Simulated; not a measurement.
# K (Im-3m): thermal expansion from first principles, part 2 of 4

Aim: the lattice, expansion, heat capacity and bulk modulus of K as it warms.

What experiment has found for this phase:
- heat capacity C_P per formula unit 29.4 J/mol/K near room temperature (given in “High-Throughput Prediction of Finite-Temperature Properties using the Quasi-Harmonic Approximation”, 2016, arXiv:1603.06924)

DFT PBEsol, scalar-relativistic, plane waves, PAW.

So far. Step 2 (A first coarse run): The start is under 0.0082 GPa at this level and looks like a metal on this mesh. The relaxed cell has a = 5.225 Å (conventional setting).

The database entry behind the starting cell lists a temperature near 5 K, so it need not match the best structure at ambient conditions.

## Step 4: Relaxing to small residual forces and stress

The thresholds are tightened for a last relaxation ahead of the phonons, and where mesh or smearing change with them the cell follows.

input.yaml

```yaml
crystal:
  lattice:
    - [-2.6125, 2.6125, 2.6125]
    - [2.6125, -2.6125, 2.6125]
    - [2.6125, 2.6125, -2.6125]
  atoms:
    - { symbol: K, position: [0.0, 0.0, 0.0] }
kpoints:
  mp_grid: { grid: [12, 12, 12] }
hamiltonian:
  xc: pbesol
scf:
  occupations: { method: methfessel_paxton, width: 0.2 }
output:
  forces: true
  stress: true
  eigenvalues: true
  write_density: true
  write_potential: true
  elf: true
  volumetric_format: npy
relax:
  adjacent_minimum: "off"
  f_tol: 0.001
  max_steps: 60
  cell: { stress_tol: 0.01 }
```

Run with:

```
$ dft run input.yaml --threads 4 --pin off --max-ram 8192MiB --backend cpu --events-out ev --progress --plain --runs-dir out
```

Numbers of over 12 decimals in the logs are rounded to 6 here.

Output:

```text
[...]
Crystal: 1 atoms, lattice volume = 71.323 Å³
Basis set: ecut = 420 eV, 1433 PW (Γ), exchange–correlation on 64×64×64 points (8 copies of the dense FFT grid, shifted against one another)
Bands: 9, of which v1, the nominal top of the filled ones, is band 5 counted from 1 (4 counted from 0)
Symmetry: 48 space group operations
[...]
k-points: 72 of 1728
[...]
SCF iter   1: F=—  HF=-1516.027843 eV  |F-HF|=—  |Δ(HF+E_count)|=         —  Δρ=1.23e-3  dr2=5.93e-4  ethr=1.77e-3  ⟨swp⟩=5.0  Hψ=4589  notcnv=0
[...]
SCF iter   5: F=-1516.027431 eV  HF=-1516.027431 eV  |F-HF|=8.84e-9  |Δ(HF+E_count)|=   4.89e-7  S|Δr|=    0.00e0  Δρ=3.21e-6  dr2=5.34e-9  ethr=1.11e-9  ⟨swp⟩=9.3  Hψ=4629  notcnv=0
SCF 1 converged in 5 iterations: F = -1516.027431 eV  dr2 = 5.34e-9
[...]
relax step   1: F+E_penalty+E_count = -1516.02743105 eV  Δ(F+E_penalty+E_count) = +0.000e0 eV  max|allowed force component| = 0.000e0 eV/Å  Δτ_max = 0.0000 Å  P = -0.021 GPa  Ω = 71.323 Å³  (5 SCF iters, dr2 threshold 1.00e-7 eV, accepted)
Crystal: 1 atoms, lattice volume = 71.277 Å³
[...]
SCF iter   3: F=-1516.027437 eV  HF=-1516.027437 eV  |F-HF|=9.19e-11  |Δ(HF+E_count)|=   1.04e-9  S|Δr|=    0.00e0  Δρ=4.68e-7  dr2=9.90e-11  ethr=1.28e-11  ⟨swp⟩=4.1  Hψ=2862  notcnv=0
SCF 2 converged in 3 iterations: F = -1516.027437 eV  dr2 = 9.90e-11
relax step   2: F+E_penalty+E_count = -1516.02743688 eV  Δ(F+E_penalty+E_count) = -5.834e-6 eV  max|allowed force component| = 0.000e0 eV/Å  Δτ_max = 0.0000 Å  P = -0.019 GPa  Ω = 71.277 Å³  energy of the carried Pulay correction = +4.746e-8 eV  (3 SCF iters, dr2 threshold 1.16e-9 eV, accepted)
Crystal: 1 atoms, lattice volume = 70.908 Å³
Basis set: ecut = 420 eV, 1409 PW (Γ), exchange–correlation on 64×64×64 points (8 copies of the dense FFT grid, shifted against one another)
[...]
SCF iter   4: F=-1516.027459 eV  HF=-1516.027459 eV  |F-HF|=5.66e-10  |Δ(HF+E_count)|=   1.44e-9  S|Δr|=    0.00e0  Δρ=1.12e-6  dr2=8.83e-10  ethr=1.02e-11  ⟨swp⟩=5.0  Hψ=2945  notcnv=0
SCF 3 converged in 4 iterations: F = -1516.027459 eV  dr2 = 8.83e-10
relax step   3: F+E_penalty+E_count = -1516.02745938 eV  Δ(F+E_penalty+E_count) = -2.250e-5 eV  max|allowed force component| = 0.000e0 eV/Å  Δτ_max = 0.0000 Å  P = +0.000 GPa  Ω = 70.908 Å³  energy of the carried Pulay correction = +4.321e-7 eV  (4 SCF iters, dr2 threshold 9.16e-10 eV, accepted)
[...]
SCF iter   6: F=-1516.027459 eV  HF=-1516.027459 eV  |F-HF|=0.00e0  |Δ(HF+E_count)|=  4.55e-13  S|Δr|=    0.00e0  Δρ=1.74e-8  dr2=4.01e-14  ethr=1.00e-12  ⟨swp⟩=3.0  Hψ=2136  notcnv=0
SCF 4 converged in 6 iterations: F = -1516.027459 eV  dr2 = 4.01e-14
relax step   4: F+E_penalty+E_count = -1516.02745897 eV  Δ(F+E_penalty+E_count) = +4.079e-7 eV  max|allowed force component| = 0.000e0 eV/Å  Δτ_max = 0.0000 Å  P = -0.000 GPa  Ω = 70.908 Å³  stress off target by 9.47e-6 GPa  SCF on the basis re-selected at this cell (its energy is not comparable with the rows above)  (6 SCF iters)
basis re-selected at this cell: Δ(F+E_penalty+E_count) = +4.079e-7 eV, ΔP = -0.000 GPa vs the last step (what re-selecting the basis moved, of the pressure what is left beyond the Pulay correction that the steps carried, after the strain that the cell walked since its last selection, with what the two solves' SCF thresholds leave and, on support functions, any second-order correction that the steps lacked; it is no measure of the basis error at this ecutwfc). This SCF's stress stands 9.47e-6 GPa from its target on what of the cell is left free (relax.cell.stress_tol is 1.00e-2 GPa) and its largest allowed force component is 0.00e0 eV/Å (relax.f_tol is 1.00e-3 eV/Å): [rest of the remark cut]
SCF converged after 6 iterations
Stability not checked: this state was not tested for a lower state beside it, because cold or Methfessel-Paxton smearing, or corrected tetrahedra, fill the levels in a way that the test cannot read (fill_not_monotonic; see scf.lower_state_search)
Free energy (F): -1516.027459 eV
[...]
Internal energy: -1516.026206 eV  (E = F + TS)
E sigma→0 (E₀):  -1516.027146 eV
Entropy (-TS):   -0.001253 eV (-1.253 meV/atom)
Fermi energy:    1.851188 eV
[...]
--- Stress (GPa, compression-positive) ---
       -0.000009       0.000000       0.000000
        0.000000      -0.000009       0.000000
        0.000000      -0.000000      -0.000009
  P = ⅓ Tr σ = -0.0000 GPa (-0.000 kbar)
--- Band table (eV; the first three rows and the last of 72) ---
[...]
--- Relaxed structure (3 steps of the walk, 3 accepted, 1 SCFs on fresh bases) ---
[...]
cell:  # Å, volume = 70.9084 Å³
    - [-2.607430, 2.607430, 2.607430]
    - [2.607430, -2.607430, 2.607430]
    - [2.607430, 2.607430, -2.607430]
  atoms:
    - { symbol: K, position: [0.0, 0.0, 0.0] }
```

It took 3.3 s on 4 threads of Arm Neoverse V1, shared host; peak memory 0.36 GiB.

Relaxation path:

```
step  energy less that of the first step (eV)  largest force component (eV/Å)  pressure (GPa)  volume (Å³)
   1                                   0.0000                          0.0000           -0.02        71.32
   2                                   0.0000                          0.0000           -0.02        71.28
   3                                   0.0000                          0.0000            0.00        70.91
  4*                                   0.0000                          0.0000            0.00        70.91
```

Relaxation steps marked * repeat the geometry before them on a plane-wave basis chosen anew for their cell, so energy and pressure can jump there.

```
conventional cell, symmetrised  before  after  change
                         a (Å)   5.225  5.215  -0.2 %
                         b (Å)   5.225  5.215  -0.2 %
                         c (Å)   5.225  5.215  -0.2 %
              volume (Å³/atom)   71.32  70.91  -0.6 %
```

The relaxed structure:

```
K
1.0
    -2.60743    2.60743    2.60743
     2.60743   -2.60743    2.60743
     2.60743    2.60743   -2.60743
K
1
Direct
  0.00000 0.00000 0.00000
```

This step gave:

```
pressure        : -9.47e-6 GPa
volume per atom : 70.91 Å³
```

Valence density in the ac plane of the conventional cell at fractional y = 0.000, with atoms of K within 0.2 Å of it. It is the smooth field of the valence electrons, not physical close to the nuclei.

Ten steps, logarithmic in the rise over the least value, from '0' (0.0 e/Å³) to '9' (4.2 e/Å³), each cell a mean:
```
99620000001589
87410000001368
54200000000135
11000000000011
00000000000000
00000000000000
00000000000000
00000000000000
00000000000000
00000000000000
32100000000012
65310000000246
98520000001479
99630000001589
```
Columns run along a (5.2 Å), rows up along c (5.2 Å), edges of the conventional cell, whose origin can differ from the input's. Atoms in or near the plane, at fractional coordinates: K at (0.00, 0.00).

Electrostatic potential energy in the ac plane of the conventional cell at fractional y = 0.000, with atoms of K within 0.2 Å of it. With pseudopotentials it is smooth inside the atoms' cores, unlike the true potential.

Ten even steps from '0' (-42 eV) to '9' (4 eV), each cell a mean:
```
01689999999730
24799999999863
78899999999987
99999999999999
99999999999999
99999999999999
99999999999999
99999999999999
99999999999999
99999999999999
88999999999998
57899999999876
02789999999841
00589999999720
```
Columns run along a (5.2 Å; values clipped at the 3rd and 97th percentile), rows up along c (5.2 Å), edges of the conventional cell, whose origin can differ from the input's. Atoms in or near the plane, at fractional coordinates: K at (0.00, 0.00).

ELF in the ac plane of the conventional cell at fractional y = 0.000, with atoms of K within 0.2 Å of it. It is the smooth field of the valence electrons, not physical close to the nuclei.

Values, 14 rows by 14 columns, each cell a mean:
```
0.75 0.85 0.76 0.30 0.05 0.13 0.37 0.44 0.24 0.06 0.13 0.60 0.85 0.81
0.86 0.82 0.57 0.16 0.05 0.18 0.42 0.48 0.30 0.08 0.07 0.38 0.75 0.85
0.64 0.49 0.23 0.06 0.09 0.28 0.48 0.51 0.39 0.16 0.05 0.12 0.38 0.60
0.15 0.10 0.05 0.08 0.22 0.41 0.51 0.53 0.47 0.31 0.12 0.05 0.07 0.13
0.05 0.07 0.12 0.23 0.39 0.49 0.51 0.51 0.50 0.45 0.31 0.16 0.08 0.06
0.23 0.26 0.34 0.44 0.49 0.50 0.49 0.49 0.50 0.50 0.47 0.39 0.30 0.24
0.44 0.46 0.50 0.52 0.52 0.50 0.47 0.47 0.49 0.51 0.53 0.51 0.48 0.44
0.37 0.40 0.45 0.50 0.52 0.50 0.48 0.47 0.49 0.51 0.51 0.48 0.42 0.37
0.12 0.15 0.23 0.36 0.46 0.50 0.50 0.50 0.50 0.49 0.41 0.28 0.18 0.13
0.05 0.05 0.06 0.15 0.32 0.46 0.52 0.52 0.49 0.39 0.22 0.09 0.05 0.05
0.34 0.22 0.08 0.05 0.15 0.36 0.50 0.52 0.44 0.23 0.08 0.06 0.16 0.30
0.79 0.69 0.37 0.08 0.06 0.23 0.45 0.50 0.34 0.12 0.05 0.23 0.57 0.76
0.84 0.86 0.69 0.22 0.05 0.15 0.40 0.46 0.26 0.07 0.10 0.49 0.82 0.85
0.67 0.84 0.79 0.34 0.05 0.12 0.37 0.44 0.23 0.05 0.15 0.64 0.86 0.75
```
Columns run along a (5.2 Å), rows up along c (5.2 Å), edges of the conventional cell, whose origin can differ from the input's. Atoms in or near the plane, at fractional coordinates: K at (0.00, 0.00).

The residual pressure is -9.5e-6 GPa, small enough for phonons.

## Step 5: Phonons on strained cells, cutoff 487.2 eV, k-mesh 12×12×12

Thermal expansion follows from how the free energy of the vibrations (and of the electrons in a metal) changes with strain, so the program makes strained cells, their phonons and a fit in one run.

input.yaml, the sections that differ from step 4:

```yaml
crystal:
  lattice:
    - [-2.607429736, 2.607429736, 2.607429736]
    - [2.607429736, -2.607429736, 2.607429736]
    - [2.607429736, 2.607429736, -2.607429736]
  atoms:
    - { symbol: K, position: [0.0, 0.0, 0.0] }
output:
  eigenvalues: true
phonons:
  method: dfpt
  qmesh: [1, 1, 1]
  temperatures: { t_max: 300.0, t_step: 25 }
  thermal_expansion: {}
# kpoints, hamiltonian, scf: as in step 4
# relax: removed
```

Output:

```text
The last accepted step is kept in <dir> (removed where the run ends without a failure and the disk answers)
Engine: dft, aarch64-unknown-linux-gnu
Pseudopotentials: kind: paw
Pseudopotential: K, paw, valence charge 9, recommended cutoff 420 eV (normal), K.paw
Functional definition: PBEsol
  exchange = pbesol_x
  correlation = pbesol_c
Crystal: 1 atoms, lattice volume = 70.908 Å³
Basis set: ecut = 487.2 eV, 1745 PW (Γ), exchange–correlation on 72×72×72 points (8 copies of the dense FFT grid, shifted against one another)
Bands: 9, of which v1, the nominal top of the filled ones, is band 5 counted from 1 (4 counted from 0)
Symmetry: 48 space group operations
Space group: Im-3m (ITA 229), of the structure as read, at distance tolerance 4.1e-5 Å
k-points: 72 of 1728
Non-local potential: K, projectors of the file, l = 0: 3, l = 1: 2, l = 2: 2
PAW form: soft (Blöchl's): semilocal exchange-correlation on the pseudo side does not see the compensation charge
PAW frozen core: K, regenerated for the run's functional, and the local potential with it (the file was generated under x = pbe(κ = 0.804, μ = 0.219515), c = pbe(β = 0.066725))
PAW one-centre angular grid: K, 110 points (default); XC on 64 Gauss nodes
Initial density: superposition of atomic densities (neutral atoms: chi_scale 0, normalization atom), corrected by the library's trained network
Initial wavefunctions: pseudopotential atomic-orbital guess
Functional: x = pbesol(κ = 0.804, μ = 0.123457), c = pbesol(β = 0.046)
SCF iter   1: F=—  HF=-1516.027878 eV  |F-HF|=—  |Δ(HF+E_count)|=         —  Δρ=1.24e-3  dr2=6.10e-4  ethr=1.77e-3  ⟨swp⟩=5.0  Hψ=4563  notcnv=0
preconditioner: auto → Kerker (q_TF=auto, 1.934 Å⁻¹)  [metal: Δε(μ)=0.066 eV  Ē_g=4.114 eV  σ=0.200 eV  W_gap=0.28  n_scr=12 (ndim 8)  ℏωp=4.4 eV  f_vac=0.000  D(μ)=0.87/eV (n_scr^D=0)]
SCF iter   2: F=—  HF=-1516.027463 eV  |F-HF|=—  |Δ(HF+E_count)|=   4.15e-4  S|Δr|=    0.00e0  Δρ=5.27e-4  dr2=7.79e-5  ethr=6.78e-6  ⟨swp⟩=2.1  Hψ=1482  notcnv=0
SCF iter   3: F=—  HF=-1516.027464 eV  |F-HF|=—  |Δ(HF+E_count)|=   1.46e-6  S|Δr|=    0.00e0  Δρ=1.55e-4  dr2=1.12e-5  ethr=8.66e-7  ⟨swp⟩=1.8  Hψ=801  notcnv=0
SCF iter   4: F=—  HF=-1516.027465 eV  |F-HF|=—  |Δ(HF+E_count)|=   4.47e-7  S|Δr|=    0.00e0  Δρ=3.14e-5  dr2=6.07e-7  ethr=1.24e-7  ⟨swp⟩=2.5  Hψ=891  notcnv=0
SCF iter   5: F=—  HF=-1516.027465 eV  |F-HF|=—  |Δ(HF+E_count)|=   5.65e-8  S|Δr|=    0.00e0  Δρ=3.30e-6  dr2=5.30e-9  ethr=6.75e-9  ⟨swp⟩=1.6  Hψ=692  notcnv=0
SCF iter   6: F=—  HF=-1516.027465 eV  |F-HF|=—  |Δ(HF+E_count)|=   9.51e-9  S|Δr|=    0.00e0  Δρ=6.84e-7  dr2=3.99e-10  ethr=5.89e-11  ⟨swp⟩=2.1  Hψ=967  notcnv=0
[...]
Free energy (F): -1516.027465 eV
Harris-Foulkes:  -1516.027465 eV  (|F-HF|=9.09e-13)
Internal energy: -1516.026211 eV  (E = F + TS)
E sigma→0 (E₀):  -1516.027151 eV
Entropy (-TS):   -0.001253 eV (-1.253 meV/atom)
Fermi energy:    1.851176 eV
--- Per-component energies (eV) ---
  E_band       = -141.087273
  E_kinetic    = 251.964268
  E_local      = -746.508812  (includes V_loc(G=0)·N_el)
  E_nonlocal   = 13.826173
  E_hartree    = 265.373567
  E_xc         = -131.993467
  E_vxc        = -161.697289  (∫ρ·V_xc dr)
  E_paw        = -761.814828  (= ΣΔE_a)
  E_vpaw       = -29.418770  (= ΣTr[D̂ρ^β])
  E_aug_tail   = -0.000002  (compensation charges beyond the density's cutoff)
  E_ewald      = -406.980995
  E_core_change = 0.107885  (= ΣΔE_core)
  E_smearing   = -0.001253  (= −TS)
  E_closure    = -0.000000  (closes the sum)
  Σ components = -1516.027465   (vs F -1516.027465, Δ=0.00e0)
--- Forces (eV/Å), atoms counted from 1 ---
  atom   1  K     -0.00000000     0.00000000    -0.00000000
  max |Σ_I F_I| component: 2.47e-32 eV/Å
--- Stress (GPa, compression-positive) ---
       -0.000025       0.000000      -0.000000
        0.000000      -0.000025       0.000000
        0.000000       0.000000      -0.000025
  P = ⅓ Tr σ = -0.0000 GPa (-0.000 kbar)
--- Band table (eV; the first three rows and the last of 72) ---
  k-point 0: bands = ["-30.1085", "-13.6183", "-13.6183", "-13.6183", "-0.3487", "6.1835", "6.1835", "6.1835", "7.1138"]
  k-point 1: bands = ["-30.1081", "-13.6236", "-13.6201", "-13.6183", "-0.2596", "6.0543", "6.0688", "6.2548", "6.9553"]
  k-point 2: bands = ["-30.1072", "-13.6381", "-13.6249", "-13.6183", "0.0032", "5.5515", "5.8000", "6.4664", "6.8650"]
  k-point 71: bands = ["-30.0995", "-13.6744", "-13.6744", "-13.6744", "3.5194", "3.5194", "5.4218", "5.4218", "5.4218"]
── thermal expansion: 3 new cells, 3 in all ──
thermal expansion: relaxation of cell 2
thermal expansion: relaxation of cell 3
── thermal expansion: 2 new cells, 5 in all ──
thermal expansion: relaxation of cell 4
thermal expansion: lower-state search of cell 4
thermal expansion: electrons of cell 4
thermal expansion: phonons of cell 4
thermal expansion: relaxation of cell 5
thermal expansion: electrons of cell 1
thermal expansion: electrons of cell 2
thermal expansion: electrons of cell 3
thermal expansion: electrons of cell 5
thermal expansion: phonons of cell 5
WARN: thermal expansion: vibrations_at_or_below_zero in the phonons of 2 cells: 4, 5
this run last wrote the structure of step 1 to <dir>
--- Relaxed structure (1 steps of the walk, 1 accepted, 0 SCFs on fresh bases) ---
  F+E_penalty+E_count = -1516.02746466 eV   max|allowed force component| = 0.000e0 eV/Å
  atoms:
    - { symbol: K, position: [0.0, 0.0, 0.0] }
--- Thermal expansion: 5 cells in 2 rounds, 0 GPa ---
  no lower state was reached at cell 4; its state was not examined: fill_not_monotonic
  not told: the interpolated modes of cell 4 fall to 0.0 cm⁻¹: type a larger phonons.supercell or phonons.qmesh, or a denser kpoints.mp_grid in a new run
  vibrations_at_or_below_zero in the phonons of 2 cells: 4, 5
Error: the interpolated modes of cell 4 fall to 0.0 cm⁻¹: type a larger phonons.supercell or phonons.qmesh, or a denser kpoints.mp_grid in a new run
[key lines of the parts left out:]
SCF converged after 8 iterations
```

It took 44 s on 4 threads; peak memory 0.67 GiB.

The run ended with an error.

The program's message: “the interpolated modes of cell 4 fall to 0.0 cm⁻¹: type a larger phonons.supercell or phonons.qmesh, or a denser kpoints.mp_grid in a new run”

[end of part 2 of 4]

[Logs are printed without paths, hosts, clocks, repeated set-up lines and the standing remarks that a program may print on its own settings, such as how far it seeks lower states.]

[Hosts, paths, dates, database ids (printed as entryN), source tags and the programs' standing remarks are cut or masked in the printed files.]

[A step with changed settings may run another functional than the one named; its input shows which.]

[Pressures of single members of a volume series are the stress at the run's cutoff; with an incomplete basis they can lie off −dE/dV of the same runs, and they are not shown converged.]
